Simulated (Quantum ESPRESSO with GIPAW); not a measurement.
# ZnH4C4O4: NMR parameters from first principles, part 2 of 2

Wanted: NMR shieldings for each site of ZnH4C4O4.

Quantum ESPRESSO with GIPAW; PBE.

So far. Step 2 (The SCF step): It converged in 21 cycles to an estimated accuracy of 7e-11 Ry, on 10 irreducible k-points.

**3. GIPAW: job nmr**

Level of this step: DFT, PBE, plane-wave PAW (pslibrary 1.0.0 recipes), scalar-relativistic, GIPAW shieldings (Quantum ESPRESSO with GIPAW).

The job finds the current that a weak uniform field induces (applied as a long wave, q_gipaw) and the field that this current makes at each nucleus. On atoms with p or d valence electrons much of the paramagnetic part arises close to the nucleus, where the PAW partial waves rebuild the true states. pawproj makes the reconstruction use the PAW data sets' own projectors.

nmr.in reads:

```
&inputgipaw
  job = 'nmr'
  prefix = 'x'
  tmp_dir = './tmp/'
  restart_mode = 'from_scratch'
  verbosity = 'low'
  q_gipaw = 0.01
  spline_ps = .true.
  conv_threshold = 1.0d-11
  use_nmr_macroscopic_shape = .false.
  pawproj(1) = .true.
  pawproj(2) = .true.
  pawproj(3) = .true.
  pawproj(4) = .true.
/
```

Launch:

```bash
mpirun -np 4 gipaw.x -in nmr.in > nmr.out
```

The program printed:

```text
[banner, memory and clock lines left out]
[a note of our patched build left out]

     Parallelizing q-star over 1 images

     IMPORTANT: XC functional enforced from input :
     Exchange-correlation= PBE
                           (   1   4   3   4   0   0   0)
     Any further DFT definition will be discarded
     Please, verify this is what you really want

     Check: negative core charge=   -0.000007
[...]
projs nearly linearly dependent: l=0  n1,n2= 1, 2  s=  0.99968852
[...]
alpha_pv=     41.5808 eV

     spline_ps is .false., expect some extrapolation errors

     q-space interpolation up to    66.00 Rydberg

     GIPAW job: nmr
     NMR macroscopic correction: no
[...]
Computing the magnetic susceptibility     isolve=0    ethr=  0.1000E-10
     Starting from scratch
     k-point #    1 of    10      pool #  1    cpu time:       1.2
[...]
End of magnetic susceptibility calculation

     f-sum rule (1st term):
           -47.5494         -0.0000         -0.0071
            -0.0000        -47.5187         -0.0000
            -0.0065         -0.0000        -47.5234

     f-sum rule (2nd term):
            -0.7713         -0.0000          0.0067
            -0.0000         -0.8050         -0.0000
             0.0067         -0.0000         -0.8045

     f-sum rule (should be   -48.3263):
           -48.3206         -0.0000         -0.0004
            -0.0000        -48.3237         -0.0000
             0.0003         -0.0000        -48.3279

[... susceptibilities left out ...]
     Contributions to the NMR chemical shifts: -------------------------------

     Macroscopic shape contribution in ppm:                    0.00
             0.0000          0.0000          0.0000
             0.0000          0.0000          0.0000
             0.0000          0.0000          0.0000

     Core contribution in ppm:

     Atom  1  Zn  pos: (  0.785077  0.622224  0.000000)  core sigma:        2275.73
     Atom  2  O   pos: (  0.863491  0.255654  1.111073)  core sigma:         271.07
     Atom  3  O   pos: (  0.295723  0.255654  0.116384)  core sigma:         271.07
     Atom  4  O   pos: (  0.464216  0.377055  0.916312)  core sigma:         271.07
     Atom  5  O   pos: (  0.694998  0.377055  0.311145)  core sigma:         271.07
     Atom  6  C   pos: (  0.675427  0.219811  0.928663)  core sigma:         200.51
     Atom  7  C   pos: (  0.483788  0.219811  0.298794)  core sigma:         200.51
     Atom  8  C   pos: (  0.694079 -0.013200  0.721266)  core sigma:         200.51
     Atom  9  C   pos: (  0.465135 -0.013200  0.506191)  core sigma:         200.51
     Atom 10  H   pos: (  0.899198 -0.006113  0.624255)  core sigma:           0.00
     Atom 11  H   pos: (  0.260017 -0.006113  0.603202)  core sigma:           0.00
     Atom 12  H   pos: (  0.690367 -0.206675  0.841339)  core sigma:           0.00
     Atom 13  H   pos: (  0.468847 -0.206675  0.386117)  core sigma:           0.00

     Bare contribution in ppm:

     Atom  1  Zn  pos: (  0.785077  0.622224  0.000000)  bare sigma:          38.13
[...]
Atom  2  O   pos: (  0.863491  0.255654  1.111073)  bare sigma:           0.51
[...]
Atom  3  O   pos: (  0.295723  0.255654  0.116384)  bare sigma:           0.51
[...]
Atom  4  O   pos: (  0.464216  0.377055  0.916312)  bare sigma:          -4.58
[...]
Atom  5  O   pos: (  0.694998  0.377055  0.311145)  bare sigma:          -4.58
[...]
Atom  6  C   pos: (  0.675427  0.219811  0.928663)  bare sigma:         -92.19
[...]
Atom  7  C   pos: (  0.483788  0.219811  0.298794)  bare sigma:         -92.19
[...]
Atom  8  C   pos: (  0.694079 -0.013200  0.721266)  bare sigma:          -8.85
[...]
Atom  9  C   pos: (  0.465135 -0.013200  0.506191)  bare sigma:          -8.85
[...]
Atom 10  H   pos: (  0.899198 -0.006113  0.624255)  bare sigma:          19.82
[...]
Atom 11  H   pos: (  0.260017 -0.006113  0.603202)  bare sigma:          19.82
[...]
Atom 12  H   pos: (  0.690367 -0.206675  0.841339)  bare sigma:          19.74
[...]
Atom 13  H   pos: (  0.468847 -0.206675  0.386117)  bare sigma:          19.74
[...]
Diamagnetic contribution in ppm:

     Atom  1  Zn  pos: (  0.785077  0.622224  0.000000)  dia sigma:         214.67
[...]
Atom  2  O   pos: (  0.863491  0.255654  1.111073)  dia sigma:          17.55
[...]
Atom  3  O   pos: (  0.295723  0.255654  0.116384)  dia sigma:          17.55
[...]
Atom  4  O   pos: (  0.464216  0.377055  0.916312)  dia sigma:          17.46
[...]
Atom  5  O   pos: (  0.694998  0.377055  0.311145)  dia sigma:          17.46
[...]
Atom  6  C   pos: (  0.675427  0.219811  0.928663)  dia sigma:           4.32
[...]
Atom  7  C   pos: (  0.483788  0.219811  0.298794)  dia sigma:           4.32
[...]
Atom  8  C   pos: (  0.694079 -0.013200  0.721266)  dia sigma:           4.72
[...]
Atom 11  H   pos: (  0.260017 -0.006113  0.603202)  para sigma:           0.00
[...]
Atom 12  H   pos: (  0.690367 -0.206675  0.841339)  para sigma:           0.00
[...]
Atom 13  H   pos: (  0.468847 -0.206675  0.386117)  para sigma:           0.00
[...]
Paramagnetic US occ-occ contribution in ppm:

     Atom  1  Zn  pos: (  0.785077  0.622224  0.000000)  para_oo sigma:          -3.20
[...]
Atom  2  O   pos: (  0.863491  0.255654  1.111073)  para_oo sigma:          -2.08
[...]
Atom  3  O   pos: (  0.295723  0.255654  0.116384)  para_oo sigma:          -2.08
[...]
Atom  4  O   pos: (  0.464216  0.377055  0.916312)  para_oo sigma:          -2.28
[...]
Atom  5  O   pos: (  0.694998  0.377055  0.311145)  para_oo sigma:          -2.28
[...]
Atom  6  C   pos: (  0.675427  0.219811  0.928663)  para_oo sigma:          -0.60
[...]
Atom  7  C   pos: (  0.483788  0.219811  0.298794)  para_oo sigma:          -0.60
[...]
Atom  8  C   pos: (  0.694079 -0.013200  0.721266)  para_oo sigma:          -0.25
[...]
Atom  9  C   pos: (  0.465135 -0.013200  0.506191)  para_oo sigma:          -0.25
[...]
Atom 10  H   pos: (  0.899198 -0.006113  0.624255)  para_oo sigma:           0.00
[...]
Atom 11  H   pos: (  0.260017 -0.006113  0.603202)  para_oo sigma:           0.00
[...]
Atom 12  H   pos: (  0.690367 -0.206675  0.841339)  para_oo sigma:           0.00
[...]
Atom 13  H   pos: (  0.468847 -0.206675  0.386117)  para_oo sigma:           0.00
[...]
Paramagnetic US L_R Q_R contribution in ppm:

     Atom  1  Zn  pos: (  0.785077  0.622224  0.000000)  para_lq sigma:       -1790.79
[...]
Atom  2  O   pos: (  0.863491  0.255654  1.111073)  para_lq sigma:        -215.72
[...]
Atom  3  O   pos: (  0.295723  0.255654  0.116384)  para_lq sigma:        -215.72
[...]
Atom  4  O   pos: (  0.464216  0.377055  0.916312)  para_lq sigma:        -215.11
[...]
Atom  5  O   pos: (  0.694998  0.377055  0.311145)  para_lq sigma:        -215.11
[...]
Atom  6  C   pos: (  0.675427  0.219811  0.928663)  para_lq sigma:         -24.06
[...]
Atom  7  C   pos: (  0.483788  0.219811  0.298794)  para_lq sigma:         -24.06
[...]
Atom  8  C   pos: (  0.694079 -0.013200  0.721266)  para_lq sigma:         -19.88
[...]
Atom  9  C   pos: (  0.465135 -0.013200  0.506191)  para_lq sigma:         -19.88
[...]
Atom 10  H   pos: (  0.899198 -0.006113  0.624255)  para_lq sigma:           0.00
[...]
Atom 11  H   pos: (  0.260017 -0.006113  0.603202)  para_lq sigma:           0.00
[...]
Atom 12  H   pos: (  0.690367 -0.206675  0.841339)  para_lq sigma:           0.00
[...]
Atom 13  H   pos: (  0.468847 -0.206675  0.386117)  para_lq sigma:           0.00
[...]
Total NMR chemical shifts in ppm: ---------------------------------------
     (adopting the Simpson convention for anisotropy and asymmetry)-----------

     Atom  1  Zn  pos: (  0.785077  0.622224  0.000000)  Total sigma:        1586.65
          1571.1134          0.0000         -7.0530
            -0.0000       1592.4649          0.0000
            34.5252          0.0000       1596.3821

     Zn      1    anisotropy:    -32.35    eta:    0.4611
[...]
Atom  2  O   pos: (  0.863491  0.255654  1.111073)  Total sigma:          14.39
           -49.9153        165.3901        -60.9430
           152.0644          3.9253        -70.1719
           -65.7770        -60.1381         89.1582

     O       2    anisotropy:   -297.81    eta:    0.9454
[...]
Atom  3  O   pos: (  0.295723  0.255654  0.116384)  Total sigma:          14.39
[... its tensor is left out ...]
     Atom  4  O   pos: (  0.464216  0.377055  0.916312)  Total sigma:          -3.14
           -19.5247         35.2838       -149.9001
            70.6662         35.5072       -121.2227
           -99.9910       -137.2498        -25.4102

     O       4    anisotropy:    311.98    eta:    0.5932
[...]
Atom  5  O   pos: (  0.694998  0.377055  0.311145)  Total sigma:          -3.14
[... its tensor is left out ...]
     Atom  6  C   pos: (  0.675427  0.219811  0.928663)  Total sigma:         -23.70
           -30.8561         43.3350        -27.2670
            28.5516        -21.0560        -55.0019
           -44.9159        -41.7390        -19.1841

     C       6    anisotropy:    121.94    eta:    0.1026
[...]
Atom  7  C   pos: (  0.483788  0.219811  0.298794)  Total sigma:         -23.70
[... its tensor is left out ...]
     Atom  8  C   pos: (  0.694079 -0.013200  0.721266)  Total sigma:         132.49
           123.0526         -0.1292          4.3603
             1.2828        132.9803         14.2251
             8.5346          8.5966        141.4250

     C       8    anisotropy:     27.08    eta:    0.3889
[...]
Atom  9  C   pos: (  0.465135 -0.013200  0.506191)  Total sigma:         132.49
[... its tensor is left out ...]
     Atom 10  H   pos: (  0.899198 -0.006113  0.624255)  Total sigma:          20.96
            23.9681         -1.9645          0.2376
            -2.8261         18.2161         -0.0428
            -0.3071          1.2056         20.6884

     H      10    anisotropy:      5.84    eta:    0.8981
[...]
Atom 11  H   pos: (  0.260017 -0.006113  0.603202)  Total sigma:          20.96
[... its tensor is left out ...]
     Atom 12  H   pos: (  0.690367 -0.206675  0.841339)  Total sigma:          20.87
            19.1438          0.6381          2.3843
            -0.3664         22.4675         -2.8475
             2.4933         -3.4908         21.0096

     H      12    anisotropy:      6.71    eta:    0.8705
[...]
Atom 13  H   pos: (  0.468847 -0.206675  0.386117)  Total sigma:          20.87
[... its tensor is left out ...]
```

Run time: 6.3 min. Hardware: 4 MPI ranks of Arm Neoverse V1, shared host; peak memory 0.5 GiB; 25 min of CPU time.

The f-sum rule is met to 0.0057 of 48.3 (0.01 %). Converged shieldings require that this miss be small, but a small miss does not prove them.

From the symmetric part of each tensor, with principal values σ11 ≤ σ22 ≤ σ33: σ_iso is their mean, the span is σ33 − σ11 and the skew 3(σ_iso − σ22)/span. (gipaw.x prints an anisotropy in another convention.)

| site | atom no. | atoms in cell | σ_iso (ppm) | span (ppm) | skew |
| --- | --- | --- | --- | --- | --- |
| Zn | 1 | 1 | 1587 | 37 | -0.47 |
| O(1) | 2 | 2 | 14.4 | 391.7 | -0.04 |
| O(2) | 4 | 2 | -3.1 | 373.7 | 0.34 |
| C(1) | 6 | 2 | -23.7 | 126.1 | 0.87 |
| C(2) | 8 | 2 | 132.5 | 30.6 | 0.54 |
| H(1) | 10 | 2 | 20.96 | 7.58 | 0.08 |
| H(2) | 12 | 2 | 20.87 | 8.65 | 0.10 |

The macroscopic shape term is switched off. For a spherical sample the valence susceptibility of this run would add about 7 ppm to every site, a rough estimate, since the susceptibility converges slowly and lacks part of the PAW terms. Differences within the crystal don't depend on it, but shieldings of different compounds can't be compared to better than a few ppm without it.

In this run the largest span is that of O(1) (site symmetry 1), with principal values -184.2, 19.8 and 207.5 ppm.

How the isotropic values are made up (ppm). The core part is that of the free atom's core; bare is the current of the smooth valence states; the last two are what the PAW spheres add to the diamagnetic and the paramagnetic current:

| site | core | bare | reconstruction, dia | reconstruction, para |
| --- | --- | --- | --- | --- |
| Zn | 2275.7 | 38.1 | 214.7 | -941.9 |
| O(1) | 271.1 | 0.5 | 17.5 | -274.7 |
| O(2) | 271.1 | -4.6 | 17.5 | -287.1 |
| C(1) | 200.5 | -92.2 | 4.3 | -136.3 |
| C(2) | 200.5 | -8.8 | 4.7 | -63.9 |
| H(1) | 0.0 | 19.8 | 1.1 | 0.0 |
| H(2) | 0.0 | 19.7 | 1.1 | 0.0 |

17O and 67Zn also have a quadrupolar coupling here. It is not given: on PAW files the efg job of this gipaw.x leaves out the augmentation charge of neighbouring atoms and can miss by tens of per cent.

**4. NMR parameters by site**

Covalently bonded atoms count as neighbours within 1.18 times the sum of their radii. Otherwise a cation's neighbours lie within 1.2 times its shortest bond (1.3 for large cations, each anion's radius taken off where they differ), and an anion's are the cations that count it.

| site | atom no. | atoms in cell | surroundings | bonds (Å) | σ_iso (ppm) |
| --- | --- | --- | --- | --- | --- |
| Zn | 1 | 1 | ZnO4 | 1.962 | 1587 |
| O(1) | 2 | 2 | non-bridging on Zn | 1.28 to 1.96 | 14.4 |
| O(2) | 4 | 2 | non-bridging on Zn | 1.27 to 1.96 | -3.1 |
| C(1) | 6 | 2 | CO2C | 1.27 to 1.51 | -23.7 |
| C(2) | 8 | 2 | CC2H2 | 1.10 to 1.52 | 132.5 |
| H(1) | 10 | 2 | bound to C | 1.097 | 20.96 |
| H(2) | 12 | 2 | bound to C | 1.100 | 20.87 |

The 2 O sites spread over 17.5 ppm in shielding, from O(2) (least shielded) to O(1). By surroundings the C shieldings are 3-coordinate: -23.7; 4-coordinate: 132.5 ppm. The 2 H sites spread over 0.08 ppm in shielding, from H(2) (least shielded) to H(1).

Simulated spectrum: 13C static powder, 7.05 T (75.5 MHz), lines broadened by 4.4 ppm; the axis counts ppm from the isotropic position of C(2), as −Δσ; rigid lattice, with dipolar and J couplings left out.

offset (ppm), intensity and a bar:
```
    227.3       0.00 
    218.9       0.00 
    210.4       0.00 
    202.0       0.10 ###
    194.2       0.42 #############
    192.9       0.45 #############
    185.8       0.27 ########
    177.4       0.20 ######
    169.6       0.17 #####
    161.2       0.14 ####
    152.7       0.13 ####
    145.0       0.12 ####
    136.5       0.11 ###
    128.1       0.10 ###
    119.7       0.10 ###
    111.9       0.09 ###
    103.5       0.09 ###
     95.0       0.08 ###
     87.3       0.08 ##
     78.8       0.07 ##
     70.4       0.00 
     62.6       0.00 
     54.2       0.00 
     45.8       0.00 
     37.3       0.00 
     29.6       0.00 
     21.1       0.01 
     12.7       0.33 ##########
      5.6       1.00 ##############################
      4.9       0.99 ##############################
     -3.5       0.53 ################
    -11.9       0.40 ############
    -19.7       0.08 ##
    -28.1       0.00 
    -36.6       0.00 
    -44.3       0.00
```

Most prominent maxima (ppm: height): 192.9: 0.45, 5.6: 1.00.

**5. Cost against result**

Each row names what was changed: another mesh tests the sampling of the zone; another functional shows how far the paramagnetic term hangs on the exchange-correlation form.

Changes of σ_iso (ppm) against the run above (PBE, cutoffs 55 and 330 Ry, mesh 3×3×3, 28 min). Times are CPU times of pw.x and gipaw.x together, on 4 MPI ranks of Arm Neoverse V1, shared host; on a shared host they are rough.

| run | CPU time | f-sum miss | Zn | O(1) | O(2) | C(1) | C(2) | H(1) | H(2) |
| --- | --- | --- | --- | --- | --- | --- | --- | --- | --- |
| mesh 4×4×3 | 47 min | 0.0022 | -0.5 | -0.5 | +0.2 | +0.0 | -0.1 | +0.01 | -0.00 |
| Wu-Cohen | 28 min | 0.0061 | -22.5 | -3.9 | -3.5 | -0.8 | +0.2 | -0.25 | -0.26 |

The largest move is -22.5 ppm, on Zn, from Wu-Cohen.

**6. What came out**

| Quantity | Value |
| --- | --- |
| 13C shielding without shape term | -23.7, 132.5 ppm |
| 1H shielding without shape term | 20.87, 20.96 ppm |
| 17O shielding without shape term | -3.1, 14.4 ppm |
| 67Zn shielding without shape term | 1587 ppm |

In words: 13C has 2 sites, in the ratio 1:1: C(1) (CO2C) at a shielding of -23.7 and C(2) (CC2H2) at a shielding of 132.5 ppm, shape term left out. A shift needs a reference, δ = σ_ref − σ, fixed on measured compounds; for 13C of this kind at this level too few were at hand, or they scattered too widely about a line, so none is given. Going to mesh 4×4×3 changes no isotropic shielding by more than 0.51 ppm, so the main run is converged in that respect. A higher cutoff was not carried through on these files. The largest change with the functional is 22.5 ppm in absolute shielding; part of that drops out once each functional has its own reference line. Hydrogen's values are less sure: spans of ¹H carry errors of some ppm on PAW files, the bulk susceptibility matters on its narrow scale, and it is treated as a fixed classical nucleus at 0 K. This build of gipaw.x prints that it is not audited and that its numbers are no references by themselves. It also reports spline_ps as false although the input sets it; why was not traced.

[Banner, clock, file and message-heading lines were taken out of the pw.x and gipaw.x logs.]

[Logs are printed without paths, hosts, clocks, repeated set-up lines and the standing remarks that a program may print on its own settings, such as how far it seeks lower states.]

[Hosts, paths, dates, database ids (printed as entryN), source tags and the programs' standing remarks are cut or masked in the printed files.]

[Where no reference line passes its bar on scatter, no shift is given, so a measured shift of this compound may stand uncompared.]

[This study's Quantum ESPRESSO runs used a patched development version (8.0dev).]
